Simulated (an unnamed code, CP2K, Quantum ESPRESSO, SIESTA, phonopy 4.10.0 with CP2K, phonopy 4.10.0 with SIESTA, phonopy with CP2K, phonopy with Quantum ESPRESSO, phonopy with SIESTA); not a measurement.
# BN (Fmm2): bases and programs for finite displacements, part 2 of 3

Wanted: supercells of BN (Fmm2) of one size, with several sources of forces.

Quantum ESPRESSO 7.5; DFT LDA, scalar-relativistic, plane waves, JTH PAW pseudopotentials (first level; the others are named where they enter).

So far. Step 6 (Relaxing the atoms, CP2K LDA DZVP-MOLOPT-SR-GTH): The free energy falls by 0.0 meV an atom, and the optimiser's largest gradient ends at 6.3e-4 eV/Å. Step 7 (Displaced cells, CP2K LDA DZVP-MOLOPT-SR-GTH): The largest force components lie between 0.40 and 0.44 eV/Å.

## (8) From forces to phonons, CP2K LDA DZVP-MOLOPT-SR-GTH

Level of this step: DFT LDA, Gaussian and plane waves, DZVP-MOLOPT-SR-GTH basis, GTH pseudopotentials (phonopy 4.10.0 with CP2K).

phonons.py

```python
import numpy as np
import phonopy

ph = phonopy.load('phonopy_disp.yaml', produce_fc=False, is_nac=False)
f = np.load('forces.npy')
ph.forces = f - f.mean(axis=1, keepdims=True)
ph.produce_force_constants()
ph.symmetrize_force_constants()
ph.run_mesh([2, 2, 2], is_gamma_center=True)
for q, w, x in zip(ph.mesh.qpoints, ph.mesh.weights, ph.mesh.frequencies):
    print('q', np.round(q, 4), 'weight', w, 'THz', np.round(x, 3))
ph.run_mesh([15, 15, 15], is_gamma_center=True)
ph.run_thermal_properties(temperatures=[100, 300], cutoff_frequency=0.05)
for t, F, S, C in zip(*ph.thermal_properties.thermal_properties):
    print(f'T {t:.0f} K  F {F:.3f} kJ/mol  S {S:.3f} J/K/mol  Cv {C:.3f} J/K/mol')
```

Command:

```bash
> python phonons.py
```

Output:

```text
q [0. 0. 0.] weight 1 THz [ 0.     0.     0.    22.73  42.369 42.392]
q [-0.5  0.   0. ] weight 4 THz [ 9.22  16.543 18.541 35.166 38.82  39.489]
q [-0.5 -0.5  0. ] weight 1 THz [ 8.221 16.544 17.855 35.23  38.917 39.926]
q [-0.5  0.  -0.5] weight 1 THz [-1.23   2.246  3.744 24.347 42.343 42.53 ]
q [-1.  -0.5 -0.5] weight 1 THz [ 9.856 16.614 19.027 35.14  38.938 38.976]
T 100 K  F 30.081 kJ/mol  S 1.862 J/K/mol  Cv 4.301 J/K/mol
T 300 K  F 28.595 kJ/mol  S 13.660 J/K/mol  Cv 19.649 J/K/mol
```

Worked out from the results:

```yaml
lowest_frequency_on_the_path: -41.04 cm⁻¹
highest_optical_zone_centre_mode_no_lo_to_term: 1414 cm⁻¹
lowest_optical_zone_centre_mode: 758.2 cm⁻¹
lowest_mode_on_the_q_mesh_acoustic_ones_at_the_zone_centre_apart: -41.04 cm⁻¹
```

No LO-TO term; unit eigenvectors of the mass-weighted matrix. The modes at Γ (shares of kinetic energy by element, %):

```tsv
mode	frequency (cm⁻¹)	B %	N %
1	0.0	44	56
2	0.0	44	56
3	0.0	44	56
4	758.2	56	44
5	1413.3	56	44
6	1414.0	56	44
```

Frequencies (cm⁻¹) at each irreducible wavevector; negative means imaginary. Frequencies by wavevector:

```tsv
q (fractions)	star	mode 1	mode 2	mode 3	mode 4	mode 5	mode 6
0 0 0	1	0	0	0	758.2	1413	1414
-0.5 0 0	4	307.6	551.8	618.4	1173	1295	1317
-0.5 -0.5 0	1	274.2	551.9	595.6	1175	1298	1332
-0.5 0 -0.5	1	-41.04	74.93	124.9	812.1	1412	1419
-1 -0.5 -0.5	1	328.8	554.2	634.7	1172	1299	1300
```

Phonopy, no LO-TO term. The phonon branches at the labelled points (cm⁻¹):

```tsv
point	branch 1	branch 2	branch 3	branch 4	branch 5	branch 6
Γ	0	0	0	758	1413	1414
halfway	-30	53	89	786	1413	1416
Y	-41	75	125	812	1412	1419
halfway	252	383	728	752	1364	1401
T	329	554	635	1172	1299	1300
halfway	303	553	615	1174	1299	1315
Z	274	552	596	1175	1298	1332
halfway	208	378	678	765	1361	1411
Γ	0	0	0	758	1413	1414
halfway	222	521	669	869	1352	1384
Σ0	331	612	821	1100	1201	1361
jump to U0	331	612	821	1100	1201	1361
halfway	330	627	650	1149	1254	1336
T	329	554	635	1172	1299	1300
jump to Y	-41	75	125	812	1412	1419
halfway	189	420	738	742	1371	1408
C0	284	610	827	1084	1225	1370
jump to A0	284	610	827	1084	1225	1370
halfway	289	588	752	1124	1241	1362
Z	274	552	596	1175	1298	1332
```

The phonon branches as a text plot (rows in cm⁻¹; labels by their first letter):

```
   1390 |***********         ************** ***    ***********
   1329 |          *************         ***   ****     **    ***
   1268 |                 ***              **   ***       *   ***
   1207 |                                    ***           ***
   1146 |             *******                   ***           ***
   1085 |            *       *              ****          ****
   1025 |           *         *            *             *
    964 |                                 *
    903 |                                               *
    842 |     *    *           *         *   **        *   **
    781 |***** ****             *  ***  *   *  *   ****   *  *
    720 |         **             **   ***  *           ***    *
    659 |           ****       **        **     ***   *  *
    598 |               *******           ********      * *******
    537 |        *  **********   *       *        *  *          *
    477 |                     *        *               *
    416 |       *  *           *  *     *           *
    355 |         *   **        *     *       *****   *
    294 |        * ***  ******   *         ***       *    *******
    233 |       * *           ***      * **            ***
    172 |       **               **  ** *          ****
    111 |   ****                  ** * *           *
     50 | *****                    * **            *
    -11 |******                     *
         Γ    Y       T     Z       Γ         Σ|UT|Y      C|A   Z
```

The phonon density of states has structure finer than the step of the table below, so its rows give means over 50 cm⁻¹, whole bins alone (the curve runs from -50.9 to 1473 cm⁻¹). Peaks (cm⁻¹: height): B 274.9: 0.0019, 620.0: 0.0108, 1358.0: 0.0127; N 294.1: 0.0102, 409.1: 0.00166, 735.0: 0.00279, 1089.6: 0.00354, 1358.0: 0.00749.

Phonopy on the run's constants, 21x21x21 mesh, Gaussian sigma 10.9 cm-1. Phonon density of states against wavenumber; means over each step; values in 1/cm⁻¹/cell:

```tsv
wavenumber (cm⁻¹)	B	N
0	1.7e-5	2.2e-5
50	1.3e-4	1.7e-4
100	4.3e-4	5.9e-4
150	0.00103	0.00153
200	0.00122	0.00226
250	0.00146	0.00426
300	0.00135	0.00840
350	6.0e-4	0.00150
400	8.6e-4	0.00110
450	7.8e-4	9.8e-4
500	0.00104	0.00131
550	0.00168	0.00203
600	0.00663	0.00194
650	0.00660	0.00249
700	0.00341	0.00215
750	0.00249	0.00217
800	0.00122	0.00144
850	6.1e-4	9.5e-4
900	4.7e-4	8.2e-4
950	4.8e-4	9.1e-4
1000	5.7e-4	0.00121
1050	6.8e-4	0.00190
1100	5.7e-4	0.00315
1150	2.1e-4	0.00200
1200	8.9e-4	2.5e-4
1250	0.00211	6.0e-4
1300	0.00437	0.00260
1350	0.0101	0.00592
1400	0.00741	0.00491
```

The thermal lines of the log leave the imaginary modes out and are not taken as results.

The highest mode goes from 1402 cm⁻¹ in the first level to 1420 cm⁻¹ in the same cell.

## (9) The two compared: Quantum ESPRESSO LDA JTH PAW 50 (own cell) and CP2K LDA DZVP-MOLOPT-SR-GTH 1200

Modes are matched by rank at each shared wavevector, so modes of unlike symmetry can be paired where their order differs.

Numbers from this step:

```
root-mean-square difference             : 10.98 cm⁻¹
largest difference                      : 23.95 cm⁻¹
root-mean-square difference on the path : 9.6 cm⁻¹
largest difference on the path          : 23.9 cm⁻¹
```

The 12 of 27 modes that differ most. Frequencies side by side:

```tsv
q (reciprocal lattice)	mode	Quantum ESPRESSO LDA JTH PAW 50 (own cell) (cm⁻¹)	CP2K LDA DZVP-MOLOPT-SR-GTH 1200 (cm⁻¹)
0 0 0	5	1390	1413
0 0 0	6	1391	1414
-0.5 0 0	1	321.9	307.6
-0.5 0 0	5	1290	1295
-0.5 -0.5 0	1	293.6	274.2
-0.5 -0.5 0	4	1170	1175
-0.5 -0.5 0	5	1293	1298
-0.5 0 -0.5	3	116.5	124.9
-0.5 0 -0.5	5	1388	1412
-0.5 0 -0.5	6	1395	1419
-1 -0.5 -0.5	1	342.3	328.8
-1 -0.5 -0.5	5	1293	1299
```

Lines: Quantum ESPRESSO LDA JTH PAW 50 (own cell). The phonon branches at the labelled points (cm⁻¹):

```tsv
point	branch 1	branch 2	branch 3	branch 4	branch 5	branch 6
Γ	0	0	0	761	1390	1391
halfway	-31	50	83	787	1389	1393
Y	-42	71	116	811	1388	1395
halfway	256	381	728	751	1349	1388
T	342	550	635	1167	1293	1301
halfway	319	549	616	1169	1293	1318
Z	294	548	596	1170	1293	1334
halfway	216	376	681	764	1346	1399
Γ	0	0	0	761	1390	1391
halfway	234	526	672	872	1340	1374
Σ0	348	611	818	1098	1200	1360
U0	348	611	818	1098	1200	1360
halfway	345	627	647	1145	1252	1334
T	342	550	635	1167	1293	1301
Y	-42	71	116	811	1388	1395
halfway	194	424	738	745	1355	1394
C0	303	609	826	1082	1223	1369
A0	303	609	826	1082	1223	1369
halfway	310	587	749	1121	1240	1362
Z	294	548	596	1170	1293	1334
```

The same for CP2K LDA DZVP-MOLOPT-SR-GTH 1200:

```tsv
point	branch 1	branch 2	branch 3	branch 4	branch 5	branch 6
Γ	0	0	0	758	1413	1414
Y	-41	75	125	812	1412	1419
T	329	554	635	1172	1299	1300
Z	274	552	596	1175	1298	1332
Γ	0	0	0	758	1413	1414
Σ0	331	612	821	1100	1201	1361
U0	331	612	821	1100	1201	1361
T	329	554	635	1172	1299	1300
Y	-41	75	125	812	1412	1419
C0	284	610	827	1084	1225	1370
A0	284	610	827	1084	1225	1370
Z	274	552	596	1175	1298	1332
```

The first set of phonon branches as a text plot (rows in cm⁻¹; labels by their first letter):

```
   1390 |***********          ************   **    ****** ****
   1329 |         ***************       *****  ****    ***    ***
   1268 |             *******              **   ***      **   ***
   1207 |                                    ***           ***
   1146 |             *******                   ***           ***
   1085 |            *       *              ****          ****
   1024 |           *         *            *             *
    963 |                                 *
    902 |                                               *
    841 |     *    *           *         *   **        *   **
    780 |***** ****             *  ***  *   *  *   ****   *  *
    719 |         **             **   ***  *           ***    *
    659 |           ****       **      * ***    ***   *  *
    598 |               *******           * ******      * *******
    537 |        *   *********   *       *        *  *          *
    476 |           *         *                        *
    415 |       *  *           *  *     *           *
    354 |         *  ****       *     **     ******   *
    293 |      * * **    ******  *        ***        *   ********
    232 |       * *            **        *          *  **
    171 |      ***               **  ****          * **
    110 |   ***                   ** **            **
     49 | *****                    * *             *
    -12 |******                     *
         Γ    Y       T     Z       Γ         ΣU  Y        A    Z
```

Differences on the mesh leave out the acoustic modes at Γ and count each listed wavevector once.

The largest difference on the solved modes is 23.9 cm⁻¹, 1.7 % of the first level's highest frequency, between 1388 and 1412 cm⁻¹ as paired by rank.

## (10) Atoms to rest in the given cell, SIESTA LDA DZP

The cell is kept, and the atoms are brought to rest at this level, so that the force constants belong to its own geometry. Strictly confined atomic orbitals (DZP) keep the basis small; forces then carry an error of the basis and a ripple from the real-space grid.

This step: DFT LDA, numerical atomic orbitals (DZP), PseudoDojo norm-conserving pseudopotentials converted to PSML (SIESTA 5.4.2).

relax.py

```python
import os
import numpy as np
from ase.io import read, write
from ase.units import Rydberg
from ase.calculators.siesta import Siesta
from ase.calculators.siesta.parameters import Species
from ase.constraints import FixSymmetry
from ase.optimize import BFGS

def calculator(label):
    return Siesta(label='siesta', directory=label, command='mpirun -n 4 siesta < PREFIX.fdf > PREFIX.out', xc='PW92', basis_set='DZP',
                  energy_shift=0.005 * Rydberg, mesh_cutoff=800 * Rydberg, spin='non-polarized', pseudo_path=os.path.abspath('pseudo'), symlink_pseudos=True,
                  species=[Species(symbol=e, basis_set='DZP', pseudopotential=e + '.psml') for e in ['B', 'N']],
                  fdf_arguments={'kgrid.MonkhorstPack': ['10 0 0 0.0', '0 10 0 0.0', '0 0 10 0.0'], 'SCF.DM.Tolerance': 1e-6, 'MaxSCFIterations': 200, 'SCF.MustConverge': True,
                                 'ElectronicTemperature': '0.01 eV', 'SCF.Mixer.Weight': 0.2, 'SCF.Mixer.History': 8, 'Diag.ParallelOverK': True,
                                 'Grid.CellSampling': ['0.5 0.5 0.0', '0.5 0.0 0.5', '0.0 0.5 0.5']})

atoms = read('POSCAR')
atoms.set_constraint(FixSymmetry(atoms, symprec=1e-3))
atoms.calc = calculator('relax')
opt = BFGS(atoms, trajectory='relax.traj')
if not opt.run(fmax=0.002, steps=80):
    raise RuntimeError('relaxation not converged')
print('cell', atoms.cell.cellpar().round(4), 'volume per atom', round(atoms.get_volume() / len(atoms), 4))
```

POSCAR

```
B  N 
 1.0000000000000000
     0.0000000000000000    3.2467929000000004    2.1521003000000003
     1.2445003000000001    0.0000000000000000    2.1521003000000007
     1.2445003000000001    3.2467929000000004    0.0000000000000000
 B   N  
   1   1
Direct
  0.0001319999999999  0.0001320000000001  0.9998680000000001
  0.6665679000000000  0.6665679000000001  0.3334321000000000
```

Command:

```bash
> python relax.py
```

Output:

```text
[clock times left out]
Step          Energy          fmax
BFGS:    0     -364.830649        0.000991
cell [ 3.8953  2.486   3.4771 79.6786 38.8944 61.427 ] volume per atom 8.6959
```

Hardly anything moved in the relaxation; the energy changed by under 0.2 meV an atom.

The free energy falls by 0.0 meV an atom, and the optimiser's largest gradient ends at 9.9e-4 eV/Å.

## (11) Displaced cells, SIESTA LDA DZP

forces.py

```python
import os
import numpy as np
from ase.io import read, write
from ase.units import Rydberg
from ase.calculators.siesta import Siesta
from ase.calculators.siesta.parameters import Species
from glob import glob

def calculator(label):
    return Siesta(label='siesta', directory=label, command='mpirun -n 4 siesta < PREFIX.fdf > PREFIX.out', xc='PW92', basis_set='DZP',
                  energy_shift=0.005 * Rydberg, mesh_cutoff=800 * Rydberg, spin='non-polarized', pseudo_path=os.path.abspath('pseudo'), symlink_pseudos=True,
                  species=[Species(symbol=e, basis_set='DZP', pseudopotential=e + '.psml') for e in ['B', 'N']],
                  fdf_arguments={'kgrid.MonkhorstPack': ['5 0 0 0.0', '0 5 0 0.0', '0 0 5 0.0'], 'SCF.DM.Tolerance': 1e-6, 'MaxSCFIterations': 200, 'SCF.MustConverge': True,
                                 'ElectronicTemperature': '0.01 eV', 'SCF.Mixer.Weight': 0.2, 'SCF.Mixer.History': 8, 'Diag.ParallelOverK': True,
                                 'Grid.CellSampling': ['0.5 0.5 0.0', '0.5 0.0 0.5', '0.0 0.5 0.5']})

forces = []
for name in sorted(glob('POSCAR-*')):
    atoms = read(name, format='vasp')
    atoms.calc = calculator(name.replace('POSCAR', 'disp'))
    forces.append(atoms.get_forces())
    print(name, 'energy', round(atoms.get_potential_energy(), 6), 'eV  largest force', round(float(abs(forces[-1]).max()), 5), 'eV/A', flush=True)
np.save('forces.npy', np.array(forces))
```

POSCAR is that of step 10.

displace.py

```python
import phonopy
from phonopy.interface.calculator import read_crystal_structure, write_supercells_with_displacements

cell, info = read_crystal_structure('POSCAR', interface_mode='vasp')
ph = phonopy.Phonopy(cell, supercell_matrix=[2, 2, 2], primitive_matrix='P')
ph.generate_displacements(distance=0.01)
write_supercells_with_displacements('vasp', ph.supercell, ph.supercells_with_displacements)
ph.save('phonopy_disp.yaml')
print(len(ph.supercells_with_displacements), 'displaced supercells of', len(ph.supercell), 'atoms')
```

Command:

```bash
> python displace.py
> python forces.py
```

Output:

```text
POSCAR-001 energy -2918.643132 eV  largest force 0.43114 eV/A
POSCAR-002 energy -2918.643129 eV  largest force 0.43801 eV/A
POSCAR-003 energy -2918.643121 eV  largest force 0.46311 eV/A
POSCAR-004 energy -2918.643125 eV  largest force 0.45596 eV/A
```

Worked out from the results:

| Quantity | Value |
| --- | --- |
| net force left over, by displaced cell | 1.60e-4, 1.30e-4, 1.60e-4, 1.60e-4 eV/Å |

The largest force components lie between 0.43 and 0.46 eV/Å.

## (12) Force constants by phonopy, SIESTA LDA DZP

phonons.py is that of step 8.

Command:

```bash
> python phonons.py
```

Output:

```text
q [0. 0. 0.] weight 1 THz [-0.    -0.     0.    22.041 43.56  43.564]
q [-0.5  0.   0. ] weight 4 THz [ 9.102 16.338 18.05  35.758 40.586 40.743]
q [-0.5 -0.5  0. ] weight 1 THz [ 8.222 16.306 17.335 35.829 40.83  40.976]
q [-0.5  0.  -0.5] weight 1 THz [-1.136  1.919  3.259 23.572 43.497 43.695]
q [-1.  -0.5 -0.5] weight 1 THz [ 9.701 16.385 18.567 35.719 40.106 40.831]
T 100 K  F 30.584 kJ/mol  S 1.947 J/K/mol  Cv 4.399 J/K/mol
T 300 K  F 29.066 kJ/mol  S 13.861 J/K/mol  Cv 19.614 J/K/mol
```

Worked out from the results:

```yaml
lowest_frequency_on_the_path: -37.89 cm⁻¹
highest_optical_zone_centre_mode_no_lo_to_term: 1453 cm⁻¹
lowest_optical_zone_centre_mode: 735.2 cm⁻¹
lowest_mode_on_the_q_mesh_acoustic_ones_at_the_zone_centre_apart: -37.89 cm⁻¹
```

No LO-TO term; unit eigenvectors of the mass-weighted matrix. The modes at Γ (shares of kinetic energy by element, %):

```tsv
mode	frequency (cm⁻¹)	B %	N %
1	0.0	44	56
2	0.0	44	56
3	0.0	44	56
4	735.2	56	44
5	1453.0	56	44
6	1453.1	56	44
```

[end of part 2 of 3]

[Host names and launcher messages were left out of these logs when they were recorded.]

[Logs are printed without paths, hosts, clocks, repeated set-up lines and the standing remarks that a program may print on its own settings, such as how far it seeks lower states.]

[Hosts, paths, dates, database ids (printed as entryN), source tags and the programs' standing remarks are cut or masked in the printed files.]
